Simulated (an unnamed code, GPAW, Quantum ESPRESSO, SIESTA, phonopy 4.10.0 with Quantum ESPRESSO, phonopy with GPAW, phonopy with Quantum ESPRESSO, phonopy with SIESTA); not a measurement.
## CsH: vibrational entropy S against temperature, fitted and tested on a withheld row

System: CsH, 1 Cs and 1 H in the cell, space group Pm-3m. Cell as run: a = 3.631, b = 3.631, c = 3.631 Å, angles 90.0, 90.0, 90.0°, 2 atoms.

Method: DFT LDA, plane waves, GBRV ultrasoft pseudopotentials (phonopy 4.10.0 with Quantum ESPRESSO 7.5). Settings shared by all rows: X LDA, P GBRV ultrasoft, cutoff 40 Ry, smearing width 0.002 Ry, 3×3×3 k-mesh, own relaxed cell on, 2×2×2 supercell, displacement 0.03 Å, n displaced cells 2. These are harmonic frequencies at zero temperature: anharmonic shifts and linewidths and thermal expansion are left out. Spin-orbit coupling is left out, which can matter for the heavy elements here. The q mesh stands for a supercell only 7.3 Å across, so branches between the solved wavevectors are rough. The structure comes from a database and need not be the phase that is stable at ambient conditions.

Harmonic thermodynamic functions per atom, summed by phonopy over a mesh off the zone centre; melting is ignored.

The table, with one value held back:

```tsv
temperature (K)	vibrational entropy S (J/mol-atom/K)
0	0.00
50	7.77
100	15.29
200	25.02
300	32.47
400	38.49
500	43.48
600	47.69
700	?
800	54.52
900	57.37
1000	59.93
```

What vibrational entropy S should the row at temperature = 700 K hold? Fit a suitable law to the other rows.

**Law.** At high temperature the harmonic entropy is S = 3R [ln(T/θ₀) + 1] + b/T², with kθ₀ the geometric mean of ħω, so S − 3R ln T is a straight line in 1/T² (3R = 24.943 J/(mol K), T in K). Only rows from 300 K up are used. In symbols, S − 3R ln T = c0 + c1 (10⁴/T²), with vibrational entropy S in J/mol-atom/K.

**Fit.** Least squares on 7 rows: the means are 0.0399084 for 10⁴/T² and -111.58 for S − 3R ln T; the sums about the means are Sxx = 0.00797109 and Sxy = 0.203378. So c1 = Sxy/Sxx = 25.5145 and c0 = -111.58 − c1 × 0.0399084 = -112.598.

```tsv
temperature (K)	10⁴/T²	S − 3R ln T	computed	fit	computed − fit
300	0.11111	-109.8017	32.47	32.509	-0.039
400	0.0625	-110.9575	38.49	38.444	0.046
500	0.04	-111.5335	43.48	43.436	0.044
600	0.027778	-111.8712	47.69	47.672	0.018
800	0.015625	-112.2169	54.52	54.538	-0.018
900	0.012346	-112.3049	57.37	57.392	-0.022
1000	0.01	-112.3729	59.93	59.960	-0.030
```

The intercept is 3R (1 − ln θ₀), so θ₀ = exp(1 − c0/3R) = 248 K, or 172 cm⁻¹.

**Prediction.** At temperature = 700 K, 10⁴/T² = 0.020408, the fit gives S − 3R ln T = -112.0773, so the law predicts 51.329 J/mol-atom/K. The computed value is 51.33 J/mol-atom/K, within one unit of its last digit of the prediction. The row lies between fitted rows, so this is an interpolation.

The run (Quantum ESPRESSO, forces on displaced supercells, LDA, CsH, 2 atoms in the unit cell, k-mesh 3×3×3, supercell 2×2×2) took 71 s on 4 threads of Intel Xeon Platinum 8488C (Sapphire Rapids), shared host.

[Host names and launcher messages were left out of these logs when they were recorded.]

[Logs are printed without paths, hosts, clocks, repeated set-up lines and the standing remarks that a program may print on its own settings, such as how far it seeks lower states.]

[Hosts, paths, dates, database ids (printed as entryN), source tags and the programs' standing remarks are cut or masked in the printed files.]
